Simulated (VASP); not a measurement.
# Equation of state of hcp zirconium from four total energies: equilibrium volume, bulk modulus, pressure derivative and a pressure under compression

## What is wanted

A stress model of a zirconium part, or a reading of lattice spacings from a pressure cell, needs a relation between volume and pressure. Three constants fix it: the equilibrium volume $V_0$, the bulk modulus $B_0$ and its pressure derivative $B'$. This memo obtains them for the hexagonal close-packed α phase from four computed energies, and then finds the pressure at the smallest of the four volumes.

## The model

The Eulerian strain is

$$f=\tfrac12\left[(V_0/V)^{2/3}-1\right]=\frac{x-x_0}{2x_0},\qquad x=V^{-2/3}.$$

It is positive in compression. We expand the energy about its minimum and drop terms from $f^4$ on, which is the one approximation of the third-order theory:

$$E=E_0+af^2+bf^3 .$$

Since $df/dV=-(1+2f)^{5/2}/3V_0$, the pressure $P=-dE/dV$ is

$$P=\frac{(1+2f)^{5/2}}{3V_0}\,(2af+3bf^2).$$

The modulus $B=-V\,dP/dV$ equals $\tfrac13(1+2f)\,dP/df$. To first order in $f$ this gives

$$B=\frac{2a}{9V_0}\left[1+\left(12+\frac{3b}{a}\right)f\right].$$

At $f=0$ it follows that $a=\tfrac92B_0V_0$. There $dP/df=3B_0$, so $B'=(dB/df)/(dP/df)=4+b/a$. Hence

$$E=E_0+\tfrac92B_0V_0f^2\left[1+(B'-4)f\right],$$

$$P=3B_0f(1+2f)^{5/2}\left[1+\tfrac32(B'-4)f\right].$$

The energy is thus a cubic in $x$, and a parabola if $B'=4$. Writing it as $E_0+c_2(x-x_0)^2+c_3(x-x_0)^3$ and comparing coefficients gives

$$B_0=\frac89\frac{c_2x_0^2}{V_0},\qquad B'=4+\frac{2x_0c_3}{c_2}.$$

Four points determine the cubic exactly. That is enough for a few per cent of volume change, but it leaves no spare point to average out noise.

## The working

| quantity | symbol | value | unit | origin |
| --- | --- | --- | --- | --- |
| volume an atom, point 1 | $V_1$ | 21.9731 | Å³ | computed [1] |
| total energy an atom at that volume, from the lowest computed point | $E_1$ | 3.670 | meV | computed [1] |
| volume an atom, point 2 | $V_2$ | 22.4216 | Å³ | computed [1] |
| total energy an atom at that volume, from the lowest computed point | $E_2$ | 0 | meV | computed [1] |
| volume an atom, point 3 | $V_3$ | 22.8700 | Å³ | computed [1] |
| total energy an atom at that volume, from the lowest computed point | $E_3$ | 1.911 | meV | computed [1] |
| volume an atom, point 4 | $V_4$ | 23.7669 | Å³ | computed [1] |
| total energy an atom at that volume, from the lowest computed point | $E_4$ | 20.561 | meV | computed [1] |

[1] Computed: VASP 6.6.1, plane waves and PAW, Birch-Murnaghan fit, PBE with D3(BJ).

Constants: 160.22 GPa per eV/Å³.

For convenient figures, let $x=1000\,V^{-2/3}$ with $V$ in Å³, treated as a pure number. The factor 1000 cancels in $f$, $B_0$ and $B'$. A first divided difference is the energy difference of two neighbouring points over their difference in $x$. Each later column takes the difference of two neighbouring entries and divides by the difference in $x$ between the outermost points involved.

Divided differences of E (meV) in x = 1000 V^(−2/3) (V in Å³) (arithmetic):

| point | x | first | second | third |
| --- | --- | --- | --- | --- |
| 1 | 127.469 | 2.15178 | 0.986773 | −0.00153346 |
| 2 | 125.764 | −1.15869 | 0.996736 |  |
| 3 | 124.115 | −5.93481 |  |  |
| 4 | 120.972 |  |  |  |

The differences were formed with unrounded $x$. To repeat them, compute $x$ from the volumes and keep at least six decimals, because the third difference is a small remainder of nearly equal numbers.

With $d_1$, $d_2$ and $d_3$ from the top row, Newton's form of the cubic is

$$E=E_1+d_1(x-x_1)+d_2(x-x_1)(x-x_2)+d_3(x-x_1)(x-x_2)(x-x_3).$$

**Minimum.** Without the last term, $dE/dx=0$ gives the minimum of the parabola:

$$x_p=\frac{x_1+x_2}{2}-\frac{d_1}{2d_2}=\frac{127.469+125.764}{2}-\frac{2.1518}{2\times0.98677}=125.526.$$

At $x_p$ only the cubic term contributes to the slope. One Newton step, slope over curvature, gives

$$x_0=x_p-\frac{d_3\left[(x_p-x_1)(x_p-x_2)+(x_p-x_1)(x_p-x_3)+(x_p-x_2)(x_p-x_3)\right]}{2d_2+2d_3(3x_p-x_1-x_2-x_3)}.$$

The bracket is

$$(-1.943)(-0.238)+(-1.943)(1.411)+(-0.238)(1.411)\approx-2.6,$$

and the denominator is 1.976 meV. With $d_3=-0.001533$ meV the result is $x_0=125.524$. The step is only 0.002, so the parabola had already almost found the minimum.

**Equilibrium volume.**

$$V_0=\left(\frac{125.524}{1000}\right)^{-3/2}=22.486\ \text{Å}^3\ \text{per atom}.$$

**Bulk modulus.** Half the second derivative at the minimum is

$$c_2=d_2+d_3(3x_0-x_1-x_2-x_3)$$

$$=0.98677-0.001533\,(3\times125.524-127.469-125.764-124.115)=0.98796\ \text{meV}.$$

With $10^{-3}$ eV per meV and 160.22 GPa per eV/Å³,

$$B_0=\frac89\times\frac{0.98796\times10^{-3}\times125.524^2}{22.486}\times160.22=98.59\ \text{GPa}.$$

**Pressure derivative.** The cubic coefficient $c_3$ is $d_3$ itself:

$$B'=4+\frac{2\times125.524\times(-0.001533)}{0.98796}=3.61.$$

**Pressure at the smallest volume.**

$$f=\tfrac12\left[\left(\frac{22.486}{21.9731}\right)^{2/3}-1\right]=0.007751,$$

$$P=3\times98.59\times0.007751\times(1+2\times0.007751)^{5/2}\times\left[1+1.5\,(3.61-4)\times0.007751\right]=2.37\ \text{GPa}.$$

| quantity | estimate | reference | unit | estimate less reference |
| --- | --- | --- | --- | --- |
| bulk modulus, against the least-squares fit to all seven energies | 98.59 | 98.29 (a) | GPa | +0.30 (+0.3 %) |
| pressure derivative, against the same fit | 3.61 | 3.34 (a) | – | +0.27 (+8.1 %) |
| equilibrium volume, against the same fit | 22.486 | 22.487 (a) | Å³ | −0.0010 (−0.0 %) |

(a) Full calculation, as in [1].

## The answer and its doubt

The reference is a least-squares Birch-Murnaghan fit to seven energies from the same PBE-D3(BJ) calculation, the four used here among them. The comparison therefore tests the hand interpolation of the three constants, not the computed energies against real zirconium. The pressure has no such test. The calculation also gives the stress in the cell at $V_1$, and so a pressure that needs no fit, but this direct check was left out here.

The volumes agree. The difference in $B'$ looks larger, but its sensitivity puts it in proportion. The third difference changes with $E_2$ as

$$\frac{\partial d_3}{\partial E_2}=\frac{1}{(x_2-x_1)(x_2-x_3)(x_2-x_4)}\approx-0.07,$$

and $B'$ contains $d_3$ multiplied by $2x_0/c_2$, roughly $2.5\times10^2$ per meV. Raising $E_2$ by 0.01 meV thus lowers $B'$ by about 0.2. It also lowers $B_0$ by a few tenths of a per cent. The seven-point fit itself misses its energies by about 0.01 meV, through numerical scatter, the dropped $f^4$ term or both, so differences of this order between the two results are to be expected. The pressure hardly notices: a change of 0.3 in $B'$ alters it by less than 0.01 GPa.

The volume matters far more. For small strain $f\approx(V_0-V)/3V_0$, so $P\approx B_0(V_0-V)/V_0$. At a fixed absolute volume, an error of 3 per cent in $V_0$ shifts the pressure by about 3 GPa, more than the answer itself. An error of that size is realistic, since pairwise dispersion corrections neglect much of the screening in a metal and tend to make the lattice too small. The 2.37 GPa should therefore be attached to the ratio $V_0/V_1=1.023$, not to 21.9731 Å³ as an absolute volume. At a fixed ratio an error in $B_0$ passes to the pressure in proportion, and 5 to 10 per cent is a rough allowance for $B_0$, set by judgement and not by a test.

That allowance is not an error bar for the pressure at $V_1$, which also depends on where the calculation places zero pressure. With an incomplete plane-wave basis, the energy curve and the directly computed stress can place it at different volumes (Pulay stress). With $V_1$ held, each per cent in $V_0$ is worth about one GPa, so even a small shift of the zero counts. The 2.37 GPa is thus the slope of the fitted energy curve, and its error is not established without the comparison with the stress.

## What would do better

For $B'$, use more volumes on both sides of the minimum, with a denser sampling of electron states and a tighter basis. For the pressure at $V_1$, compare the slope of the energy curve with the directly computed stress, and repeat both with a larger basis. For pressures at absolute volumes, measure $V_0$ by diffraction at the working temperature and apply the computed relation to $V_0/V$.

The cells were scaled at a fixed ratio of the hexagonal axes. Relaxing that ratio at each volume would give the hydrostatic modulus, which cannot be larger. The gain should be small, because α zirconium is almost equally compressible along both axes.

## Where the formula holds

- **Compression:** Over a few per cent of volume, the Birch-Murnaghan, Murnaghan and Vinet forms are indistinguishable. At large compression they part, and energies computed there must decide between them.
- **Phase:** Under moderate pressure α zirconium gives way to the ω phase, which needs its own equation of state. The pressure found here belongs to the α phase, even where that phase is only metastable.
- **Temperature:** The constants describe a static lattice. Vibrations expand and soften it, and a free energy that includes them must replace $E$ when the part is warm. At high temperature the body-centred cubic β phase takes over.
- **Size and stress:** The relation is for bulk material under uniform pressure. Thin films and strongly textured parts under directional load need the full set of elastic constants.

Wall times in the study that this comes from, which may hold more runs than are used here (VASP, Zr, 2 atoms, cutoff 400 eV), all on 2 MPI ranks of AMD EPYC 7R43 (Zen 3), shared host:

| run | level | k-mesh | runs | wall time |
| --- | --- | --- | --- | --- |
| cell relaxation | PBE+D3(BJ) | 7×7×4 | 2 | 18 to 21 s each |
| SCF | PBE+D3(BJ) | 7×7×4 | 7 | 6 to 10 s each |
| SCF and bands | PBE+D3(BJ) | 7×7×4 | 1 | 46 s |
| SCF and DOS | PBE+D3(BJ) | 10×10×6 | 1 | 24 s |
| SCF and bands | PBE+D3(BJ), spin-orbit | 6×6×3 | 1 | 2.7 min |

[Starting structures of one or more of these runs were taken from the Crystallography Open Database.]
